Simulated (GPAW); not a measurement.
# W2C (P-3m1): the C K absorption edge

What does one-electron theory with a core hole give for the C K edge of W2C (P-3m1)?

Main program and level: GPAW 26.7.0; X-ray absorption from dipole matrix elements to empty bands, plane-wave PAW PBE, without spin-orbit coupling.

## Step 1: The starting structure

It takes space group P-3m1 (No. 164, trigonal). The conventional cell has a = 3.070 Å, b = 3.070 Å, c = 4.678 Å, α = 90.00°, β = 90.00°, γ = 120.00°. Nearest to W lie 3 C at 2.13 Å. C has 6 W at 2.13 Å nearest. Farther neighbours are not listed.

As a file:

```xyz
3
Lattice="3.0700 0.0000 0.0000 -1.5350 2.6587 0.0000 0.0000 0.0000 4.6784" Properties=species:S:1:pos:R:3 pbc="T T T"
W     1.5350    0.8862    1.1868
W     0.0000    1.7725    3.4917
C     0.0000    0.0000    0.0000
```

## Step 2: The field without a hole

The ground state comes first: it tells whether the system has a gap, which decides how the excited electron is treated.

File scf.py:

```python
import numpy as np
from ase import Atoms
from ase.parallel import parprint, paropen
from gpaw import GPAW, PW, FermiDirac, Mixer, MixerDif, setup_paths
from gpaw.test import gen
setup_paths.insert(0, '.')
gen('C', name='nch1s', xcname='PBE', corehole=(1, 0, 0), write_xml=True)
from gpaw.mpi import world
world.barrier()

atoms = Atoms('W2C',
    cell=[[3.07004564, 0, 0],
     [-1.53502282, 2.65873752, 0],
     [0, 0, 4.678428]],
    scaled_positions=[[0.66666667, 0.33333333, 0.253669],
     [0.33333333, 0.66666667, 0.746331],
     [0, 0, 0]],
    pbc=True)
atoms.calc = calc = GPAW(legacy_gpaw=True, mode=PW(430), xc='PBE', setups={2: 'nch1s'},
    kpts={'size': (9, 9, 5), 'gamma': True}, occupations=FermiDirac(0.05),
    charge=0, mixer=Mixer(0.1, 5, 50), maxiter=150,
    convergence={'density': 0.0001}, txt='scf.txt')
energy = atoms.get_potential_energy() + calc.get_reference_energy()
ef = calc.get_fermi_level()
out = dict(energy=energy, fermi=ef, forces=atoms.get_forces().tolist())
parprint(f'all-electron energy {energy:.4f} eV, Fermi level {ef:.4f} eV')
ev = np.array([[calc.get_eigenvalues(k, s) for k in range(len(calc.get_ibz_k_points()))] for s in range(calc.get_number_of_spins())])
out['homo'], out['lumo'], out['counts'] = ev[ev < ef].max(), ev[ev > ef].min(), sorted(set((ev < ef).sum((0, 2)).tolist()))
out['filled'] = (ev[:, 0] < ef).sum(1).tolist()
import json
with paropen('out.json', 'w') as f:
    json.dump(out, f)
```

Command:

```console
> OMP_NUM_THREADS=1 mpirun -n 4 gpaw python scf.py
```

Numbers of over 12 decimals in the logs are rounded to 6 here.

The log of the run:

```text
Input parameters:
  convergence: {density: 0.0001}
  kpts: {gamma: True,
         size: (9, 9, 5)}
  maxiter: 150
  mixer: {backend: pulay,
          beta: 0.1,
          method: separate,
          nmaxold: 5,
          weight: 50}
  mode: {ecut: 430.0,
         name: pw}
  occupations: {fixmagmom: False,
                name: fermi-dirac,
                width: 0.05}
  setups: {2: nch1s}
  xc: PBE

Initialize ...

[... PAW data sets ...]

Reference energy: -878570.971499  # eV

Spin-paired calculation

[... convergence settings ...]
Symmetries present (total): 4
  [... symmetry matrices ...]

405 k-points: 9 x 9 x 5 Monkhorst-Pack grid
115 k-points in the irreducible part of the Brillouin zone
       k-points in crystal coordinates                weights
   0:     0.00000000    0.00000000    0.00000000          1/405
   1:     0.00000000    0.00000000    0.20000000          2/405
   2:     0.00000000    0.00000000    0.40000000          2/405
   3:     0.00000000    0.11111111   -0.40000000          2/405
   4:     0.00000000    0.11111111   -0.20000000          2/405
   5:     0.00000000    0.11111111    0.00000000          2/405
   6:     0.00000000    0.11111111    0.20000000          2/405
   7:     0.00000000    0.11111111    0.40000000          2/405
   8:     0.00000000    0.22222222   -0.40000000          2/405
   9:     0.00000000    0.22222222   -0.20000000          2/405
          ...
 114:     0.44444444    0.44444444    0.40000000          4/405

Wave functions: Plane wave expansion
  Cutoff energy: 430.000 eV
  Number of coefficients (min, max): 759, 781
  Pulay-stress correction: 0.000000 eV/Ang^3 (de/decut=0.000000)
  Using FFTW library
  Wavefunction extrapolation:
    Improved wavefunction reuse through dual PAW basis

Occupation numbers: Fermi-Dirac:
  width: 0.0500  # eV

Eigensolver
   Davidson(niter=2)

Densities:
  Coarse grid: 15*15*24 grid
  Fine grid: 30*30*48 grid
  Total Charge: 0.000000

Density mixing:
  Method: separate
  Backend: pulay
  Linear mixing parameter: 0.1
  old densities: 5
  Width of damping distribution: 1.1
  Damping of long wavelength oscillations: 50

[... Hamiltonian set-up ...]
Number of atoms: 3
Number of atomic orbitals: 30
Number of bands in calculation: 24
Number of valence electrons: 32
Bands to converge: occupied

... initialized

Initializing position-dependent things.

Density initialized from atomic densities
Creating initial wave functions:
  24 bands from LCAO basis set

         W

            W

       C

Atomic positions and initial magnetic moments

Positions:
   0 W      1.535023    0.886246    1.186772    ( 0.0000,  0.0000,  0.0000)
   1 W     -0.000000    1.772492    3.491656    ( 0.0000,  0.0000,  0.0000)
   2 C      0.000000    0.000000    0.000000    ( 0.0000,  0.0000,  0.0000)

Unit cell:
           periodic     x           y           z      points  spacing
  1. axis:    yes    3.070046    0.000000    0.000000    15     0.1772
  2. axis:    yes   -1.535023    2.658738    0.000000    15     0.1772
  3. axis:    yes    0.000000    0.000000    4.678428    24     0.1949

  Lengths:   3.070046   3.070046   4.678428
  Angles:   90.000000  90.000000 120.000000

Effective grid spacing dv^(1/3) = 0.1919

iter:   1   -34.038391
iter:   2   -33.033369   -1.52  -1.12
iter:   3   -32.250279   -1.29  -1.23
iter:   4   -32.233505   -2.77  -1.55
iter:   5   -32.230415   -1.85  -1.60
iter:   6   -32.241061c  -2.43  -2.10
iter:   7   -32.229050c  -3.70  -2.40
iter:   8   -32.224593   -3.59  -2.59
iter:   9   -32.223760c  -3.98  -2.94
iter:  10   -32.223764c  -5.21  -3.70
iter:  11   -32.223762c  -6.97  -3.84
iter:  12   -32.223763c  -7.11  -3.96
iter:  13   -32.223765c  -7.01  -4.08c
iter:  14   -32.223765c  -7.54c -4.41c

Converged after 14 iterations.

Dipole moment: (-0.000000, -0.000000, -0.000000) |e|*Ang

Energy contributions relative to reference atoms: (reference = -878570.971499)

Kinetic:        +17.238959
Potential:      -20.838528
External:        +0.000000
XC:             -28.623879
Entropy (-ST):   -0.010335
Local:           +0.004851
SIC:             +0.000000
--------------------------
Free energy:    -32.228933
Extrapolated:   -32.223765

Showing only first 2 kpts
 Kpt  Band  Eigenvalues  Occupancy
  0    14     13.15758    2.00000
  0    15     13.15758    2.00000
  0    16     13.44068    2.00000
  0    17     13.44069    2.00000

  1    14     12.75037    2.00000
  1    15     12.75037    2.00000
  1    16     13.93957    1.99999
  1    17     13.93958    1.99999

Fermi level: 14.53001

No gap
No difference between direct/indirect transitions

Forces in eV/Ang:
  0 W     0.00000    0.00001   -0.12948
  1 W     0.00000   -0.00001    0.12948
  2 C     0.00000    0.00000    0.00000
Scalar-relativistic atomic PBE calculation for C (Carbon, Z=6)
Core hole in 1s state (1s occupation: 2.0)
300 radial gridpoints.
|------------------------------------------------|
|------------------------------------------------|
[... the atom generator's iteration count ...]

Energy contributions:
-------------------------
Kinetic:      +37.662629
XC:            -5.078007
Potential:    -70.349262
-------------------------
Total:        -37.764640

state      eigenvalue         ekin         rmax
-----------------------------------------------
1s^2.0 :   -10.046298    15.958807        0.174
2s^2.0 :    -0.505334     1.651367        1.213
2p^2.0 :    -0.194204     1.221141        1.203
-----------------------------------------------
(units: Bohr and Hartree)

Generating PAW setup
Kinetic energy of the core from tauc = 31.932223
Cutoffs:
rc(s)=1.200
rc(p)=1.200
rc(d)=1.200
rc(vbar)=1.080
rc(comp)=1.200
rc(nct)=1.200

Kinetic energy of the core states: 31.917614
Charge: 0.0
Core electrons: 2.0
Valence electrons: 4.0
Pseudo-core charge: 0.031265
Shape function alpha=6.944
Pseudo-electron charge 4.035260
state    eigenvalue         norm
--------------------------------
2s(2) :    -0.505334     1.046026
*s    :     0.494666
2p(2) :    -0.194204     0.955972
*p    :     0.805796
*d    :     0.000000
--------------------------------

Diagonalizing with gridspacing h=0.050

state   all-electron     PAW
-------------------------------
2s:      -0.505334    -0.505970
2p:      -0.194204    -0.194948
*d:                    0.044948
*f:                    0.074429
-------------------------------
all-electron energy -878603.1953 eV, Fermi level 14.5300 eV
```

Elapsed: 8.7 s, on 4 MPI ranks of Intel Xeon 6975P-C (Granite Rapids), shared host; peak memory 0.19 GiB.

The mesh shows no gap, so the system is treated as a metal and the core electron is put at the Fermi level (neutral cell).

## Step 3: Spectrum without a core hole, C atom 3

This cheap baseline ignores the attraction of the hole: it shows the absorber's empty states as they are in the ground state. The data set with a hole of occupation 0 only carries the core orbital.

The absorber has 6 W at 2.13 Å (octahedral, site symmetry -3m).

File xas.py:

```python
import numpy as np
from ase import Atoms
from ase.parallel import parprint, paropen
from gpaw import GPAW, PW, FermiDirac, Mixer, MixerDif, setup_paths
from gpaw.test import gen
setup_paths.insert(0, '.')
gen('C', name='nch1s', xcname='PBE', corehole=(1, 0, 0), write_xml=True)
from gpaw.mpi import world
world.barrier()

atoms = Atoms('W2C',
    cell=[[3.07004564, 0, 0],
     [-1.53502282, 2.65873752, 0],
     [0, 0, 4.678428]],
    scaled_positions=[[0.66666667, 0.33333333, 0.253669],
     [0.33333333, 0.66666667, 0.746331],
     [0, 0, 0]],
    pbc=True)
atoms.calc = calc = GPAW(legacy_gpaw=True, mode=PW(430), xc='PBE', setups={2: 'nch1s'},
    kpts={'size': (13, 13, 7), 'gamma': True}, occupations=FermiDirac(0.1),
    charge=0, mixer=Mixer(0.1, 5, 50), maxiter=150,
    convergence={'density': 0.0001}, txt='scf.txt')
energy = atoms.get_potential_energy() + calc.get_reference_energy()
ef = calc.get_fermi_level()
out = dict(energy=energy, fermi=ef, forces=atoms.get_forces().tolist())
parprint(f'all-electron energy {energy:.4f} eV, Fermi level {ef:.4f} eV')
ev = np.array([[calc.get_eigenvalues(k, s) for k in range(len(calc.get_ibz_k_points()))] for s in range(calc.get_number_of_spins())])
out['homo'], out['lumo'], out['counts'] = ev[ev < ef].max(), ev[ev > ef].min(), sorted(set((ev < ef).sum((0, 2)).tolist()))
out['filled'] = (ev[:, 0] < ef).sum(1).tolist()

from ase.units import Ha
from gpaw.xas import dipole_matrix_elements
nb = int(calc.get_number_of_electrons() / 2) + 36
top = nb
nscf = calc.fixed_density(kpts={'size': (8, 8, 5), 'gamma': True},
    convergence={'eigenstates': 1.0}, txt='nscf.txt')
nscf.diagonalize_full_hamiltonian(nbands=nb)
cell = atoms.cell.array
ops = [cell.T @ U.T @ np.linalg.inv(cell.T) for U in nscf.wfs.kd.symmetry.op_scc]
E = np.arange(-25, 34, 0.1)
fwhm = np.interp(E, [4, 25], [0.9, 3.5])
Y, X, zero, highest = 0, 0, 1e9, 1e9
for spin in range(nscf.get_number_of_spins()):
    wfs = nscf.wfs
    A = dipole_matrix_elements(wfs.setups[2])
    eps = np.zeros((wfs.kd.nibzkpts, nb))
    d = np.zeros((3, A.shape[1], wfs.kd.nibzkpts, nb), complex)
    for kpt in wfs.kpt_u:
        if kpt.s == spin and 2 in kpt.P_ani:
            eps[kpt.k] = kpt.eps_n * Ha
            d[:, :, kpt.k] = (kpt.weight * wfs.nspins / 2) ** 0.5 * np.inner(A, kpt.P_ani[2])
    world.sum(eps)
    world.sum(d)
    T = np.einsum('amkn,bmkn->abkn', d, d.conj()).real
    T = sum(np.einsum('ai,ijkn,bj->abkn', R, T, R) for R in ops) / len(ops)
    empty = eps > ef
    zero, highest = min(zero, eps[empty].min()), min(highest, eps[:, top - 1].min())
    lines = [(eps, T, empty)] if spin == 0 else lines + [(eps, T, empty)]
for eps, T, empty in lines:
    f = np.einsum('aakn->akn', T).reshape(3, -1)
    x = eps.ravel() - zero
    w = np.interp(x, E, fwhm) / 2.35482
    g = np.exp(-0.5 * ((E[:, None] - x) / w) ** 2) / (w * (2 * np.pi) ** 0.5)
    Y = Y + (f * empty.ravel()) @ g.T
    X = X + (f * ~empty.ravel()) @ g.T
out.update(E=E.round(2).tolist(), xas=Y.tolist(), xes=X.tolist(), zero=zero, valid=highest - zero, nk=len(eps), nb=nb)
for i in range(0, len(E), 10):
    parprint(f'{E[i]:7.2f}', *(f'{v:10.3e}' for v in Y[:, i]))
import json
with paropen('out.json', 'w') as f:
    json.dump(out, f)
```

Command:

```console
> OMP_NUM_THREADS=1 mpirun -n 4 gpaw python xas.py
```

The log of the run:

```text
Input parameters:
  convergence: {density: 0.0001}
  kpts: {gamma: True,
         size: (13, 13, 7)}
  maxiter: 150
  mixer: {backend: pulay,
          beta: 0.1,
          method: separate,
          nmaxold: 5,
          weight: 50}
  mode: {ecut: 430.0,
         name: pw}
  occupations: {fixmagmom: False,
                name: fermi-dirac,
                width: 0.1}
  setups: {2: nch1s}
  xc: PBE

Initialize ...

[...]
*p    :     0.805796
*d    :     0.000000
--------------------------------

Diagonalizing with gridspacing h=0.050

state   all-electron     PAW
-------------------------------
2s:      -0.505334    -0.505970
2p:      -0.194204    -0.194948
*d:                    0.044948
*f:                    0.074429
-------------------------------
all-electron energy -878603.1924 eV, Fermi level 14.5045 eV
[...]
32.00  2.225e-04  2.225e-04  1.175e-04
  33.00  2.015e-04  2.015e-04  1.287e-04
[key lines of the parts left out:]
Converged after 14 iterations.
Dipole moment: (-0.000000, -0.000000, 0.000000) |e|*Ang
Free energy:    -32.246763
Fermi level: 14.50448
```

Elapsed: 38 s, on 4 MPI ranks; peak memory 0.3 GiB.

The C K spectrum, C atom 3, no core hole (energy from the lowest empty level; intensity scaled to a mean of 1 over the first 20 eV; polarised curves are means over the symmetry-equivalent atoms):

| E (eV) | isotropic | ε ⊥ c | ε ∥ c |
| --- | --- | --- | --- |
| -2.0 | 0.00 | 0.00 | 0.00 |
| -1.5 | 0.00 | 0.00 | 0.00 |
| -1.0 | 0.00 | 0.00 | 0.00 |
| -0.5 | 0.08 | 0.09 | 0.07 |
| 0.0 | 0.41 | 0.42 | 0.37 |
| 0.5 | 0.73 | 0.78 | 0.64 |
| 1.0 | 0.93 | 1.06 | 0.69 |
| 1.5 | 1.10 | 1.18 | 0.94 |
| 2.0 | 1.10 | 1.12 | 1.06 |
| 2.5 | 1.11 | 1.12 | 1.07 |
| 3.0 | 0.99 | 0.90 | 1.16 |
| 3.5 | 1.07 | 0.84 | 1.53 |
| 4.0 | 1.38 | 0.86 | 2.43 |
| 4.5 | 1.61 | 1.14 | 2.55 |
| 5.0 | 1.49 | 1.42 | 1.64 |
| 5.5 | 1.19 | 1.35 | 0.88 |
| 6.0 | 1.23 | 1.49 | 0.72 |
| 6.5 | 1.36 | 1.68 | 0.72 |
| 7.0 | 1.35 | 1.65 | 0.74 |
| 7.5 | 1.29 | 1.50 | 0.87 |
| 8.0 | 1.13 | 1.20 | 1.00 |
| 8.5 | 0.93 | 0.87 | 1.05 |
| 9.0 | 0.79 | 0.67 | 1.02 |
| 9.5 | 0.76 | 0.63 | 1.04 |
| 10.0 | 0.84 | 0.69 | 1.14 |
| 10.5 | 0.96 | 0.81 | 1.26 |
| 11.0 | 1.12 | 0.97 | 1.41 |
| 11.5 | 1.27 | 1.16 | 1.49 |
| 12.0 | 1.31 | 1.26 | 1.41 |
| 12.5 | 1.21 | 1.24 | 1.14 |
| 13.0 | 1.06 | 1.18 | 0.82 |
| 13.5 | 0.96 | 1.15 | 0.59 |
| 14.0 | 0.95 | 1.18 | 0.49 |
| 14.5 | 0.96 | 1.18 | 0.51 |
| 15.0 | 0.95 | 1.12 | 0.61 |
| 15.5 | 0.90 | 0.99 | 0.73 |
| 16.0 | 0.84 | 0.85 | 0.80 |
| 16.5 | 0.77 | 0.75 | 0.82 |
| 17.0 | 0.72 | 0.69 | 0.78 |
| 17.5 | 0.68 | 0.65 | 0.73 |
| 18.0 | 0.65 | 0.62 | 0.69 |
| 18.5 | 0.61 | 0.59 | 0.66 |
| 19.0 | 0.57 | 0.56 | 0.61 |
| 19.5 | 0.52 | 0.51 | 0.54 |
| 20.0 | 0.47 | 0.47 | 0.48 |
| 20.5 | 0.44 | 0.44 | 0.44 |
| 21.0 | 0.42 | 0.42 | 0.43 |
| 21.5 | 0.43 | 0.41 | 0.47 |
| 22.0 | 0.44 | 0.40 | 0.51 |
| 22.5 | 0.46 | 0.40 | 0.57 |
| 23.0 | 0.48 | 0.41 | 0.62 |
| 23.5 | 0.49 | 0.41 | 0.66 |
| 24.0 | 0.51 | 0.42 | 0.69 |
| 24.5 | 0.53 | 0.43 | 0.71 |
| 25.0 | 0.54 | 0.44 | 0.73 |
| 25.5 | 0.54 | 0.44 | 0.74 |
| 26.0 | 0.54 | 0.44 | 0.73 |
| 26.5 | 0.54 | 0.44 | 0.72 |
| 27.0 | 0.54 | 0.46 | 0.70 |
| 27.5 | 0.54 | 0.48 | 0.67 |
| 28.0 | 0.55 | 0.51 | 0.63 |
| 28.5 | 0.56 | 0.55 | 0.58 |
| 29.0 | 0.57 | 0.60 | 0.52 |
| 29.5 | 0.59 | 0.65 | 0.47 |
| 30.0 | 0.60 | 0.70 | 0.42 |
| 30.5 | 0.62 | 0.73 | 0.39 |
| 31.0 | 0.63 | 0.76 | 0.38 |
| 31.5 | 0.63 | 0.76 | 0.38 |
| 32.0 | 0.63 | 0.75 | 0.39 |

Main maxima below 24 eV (height): 2.3 eV (1.12), 4.6 eV (1.62), 6.7 eV (1.37) and 11.9 eV (1.32). A K edge sees empty p states; the first features are C p mixed into the empty d states of the W neighbours, and the broad ones above probably into the cations' higher empty bands.

The same matrix elements for filled bands give the C K emission of C atom 3 (ground-state approximation; energy from the lowest empty level, largest value 1):

| E (eV) | emission |
| --- | --- |
| -24.00 | 0.00 |
| -23.25 | 0.00 |
| -22.50 | 0.00 |
| -21.75 | 0.00 |
| -21.00 | 0.00 |
| -20.25 | 0.00 |
| -19.50 | 0.00 |
| -18.75 | 0.00 |
| -18.00 | 0.00 |
| -17.25 | 0.00 |
| -16.50 | 0.00 |
| -15.75 | 0.00 |
| -15.00 | 0.00 |
| -14.25 | 0.00 |
| -13.50 | 0.00 |
| -12.75 | 0.00 |
| -12.00 | 0.00 |
| -11.25 | 0.00 |
| -10.50 | 0.00 |
| -9.75 | 0.00 |
| -9.00 | 0.04 |
| -8.25 | 0.28 |
| -7.50 | 0.36 |
| -6.75 | 0.42 |
| -6.00 | 0.97 |
| -5.25 | 0.52 |
| -4.50 | 0.06 |
| -3.75 | 0.10 |
| -3.00 | 0.12 |
| -2.25 | 0.10 |
| -1.50 | 0.04 |
| -0.75 | 0.04 |
| 0.00 | 0.03 |
| 0.75 | 0.00 |
| 1.50 | 0.00 |
| 2.25 | 0.00 |
| 3.00 | 0.00 |

Emission maxima: -7.8 eV (0.39), -5.8 eV (1.00) and -3.2 eV (0.12).

## Step 4: Reference energy of the supercell

The photon energy needs a difference of total energies, so the cell and mesh of the coming hole run are first run without a hole.

scf.py: that of step 2 with these lines changed.

```diff
@@ -10,12 +10,33 @@
 
-atoms = Atoms('W2C',
-    cell=[[3.07004564, 0, 0],
-     [-1.53502282, 2.65873752, 0],
-     [0, 0, 4.678428]],
-    scaled_positions=[[0.66666667, 0.33333333, 0.253669],
-     [0.33333333, 0.66666667, 0.746331],
-     [0, 0, 0]],
+atoms = Atoms('W16C8',
+    cell=[[-4.60506846, 2.65873752, 4.678428],
+     [4.60506846, -2.65873752, 4.678428],
+     [3.07004564, 5.31747503, -4.678428]],
+    scaled_positions=[[0.16850117, 0.33516783, 0.25],
+     [0.66850117, 0.83516783, 0.25],
+     [0.04350117, 0.71016783, 0.5],
+     [0.54350117, 0.21016783, 0.5],
+     [0.41850117, 0.58516783, 0.75],
+     [0.91850117, 0.08516783, 0.75],
+     [0.79350117, 0.46016783, 0],
+     [0.29350117, 0.96016783, 0],
+     [0.58149883, 0.41483217, 0.25],
+     [0.08149883, 0.91483217, 0.25],
+     [0.45649883, 0.78983217, 0.5],
+     [0.95649883, 0.28983217, 0.5],
+     [0.83149883, 0.66483217, 0.75],
+     [0.33149883, 0.16483217, 0.75],
+     [0.20649883, 0.53983217, 0],
+     [0.70649883, 0.03983217, 0],
+     [0, 0, 0],
+     [0.5, 0.5, 0],
+     [0.875, 0.375, 0.25],
+     [0.375, 0.875, 0.25],
+     [0.25, 0.25, 0.5],
+     [0.75, 0.75, 0.5],
+     [0.625, 0.125, 0.75],
+     [0.125, 0.625, 0.75]],
     pbc=True)
-atoms.calc = calc = GPAW(legacy_gpaw=True, mode=PW(430), xc='PBE', setups={2: 'nch1s'},
-    kpts={'size': (9, 9, 5), 'gamma': True}, occupations=FermiDirac(0.05),
+atoms.calc = calc = GPAW(legacy_gpaw=True, mode=PW(430), xc='PBE', setups={16: 'nch1s'},
+    kpts={'size': (3, 3, 3), 'gamma': True}, occupations=FermiDirac(0.1),
     charge=0, mixer=Mixer(0.1, 5, 50), maxiter=150,
```

Command:

```console
> OMP_NUM_THREADS=1 mpirun -n 4 gpaw python scf.py
```

The log of the run:

```text
Input parameters:
  convergence: {density: 0.0001}
  kpts: {gamma: True,
         size: (3, 3, 3)}
  maxiter: 150
  mixer: {backend: pulay,
          beta: 0.1,
          method: separate,
          nmaxold: 5,
          weight: 50}
  mode: {ecut: 430.0,
         name: pw}
  occupations: {fixmagmom: False,
                name: fermi-dirac,
                width: 0.1}
  setups: {16: nch1s}
  xc: PBE

Initialize ...

[...]
2s(2) :    -0.505334     1.046026
*s    :     0.494666
2p(2) :    -0.194204     0.955972
*p    :     0.805796
*d    :     0.000000
--------------------------------

Diagonalizing with gridspacing h=0.050

state   all-electron     PAW
-------------------------------
2s:      -0.505334    -0.505970
2p:      -0.194204    -0.194948
*d:                    0.044948
*f:                    0.074429
-------------------------------
all-electron energy -7028825.6247 eV, Fermi level 14.4761 eV
[key lines of the parts left out:]
Converged after 22 iterations.
Dipole moment: (-0.000000, -0.000000, 0.000000) |e|*Ang
Free energy:   -258.033296
Fermi level: 14.47608
```

Elapsed: 2.5 min, on 4 MPI ranks; peak memory 0.53 GiB; 10 min of CPU time.

Reference energy: -7028825.625 eV with the cores included.

(Part 1 of 3 ends here.)

[Banner, clock and machine lines of the logs are left out without a mark of their own.]

[Logs are printed without paths, hosts, clocks, repeated set-up lines and the standing remarks that a program may print on its own settings, such as how far it seeks lower states.]

[Hosts, paths, dates, database ids (printed as entryN), source tags and the programs' standing remarks are cut or masked in the printed files.]

[Lists of maxima count a maximum above −3 eV only where it reaches 4 % of the highest in the window and stands out from its surroundings by 2 % of it (1.5 % where it reaches 55 %); shoulders and weaker maxima are passed over, and of the rest the first, up to two pre-edge ones and the few strongest are named.]
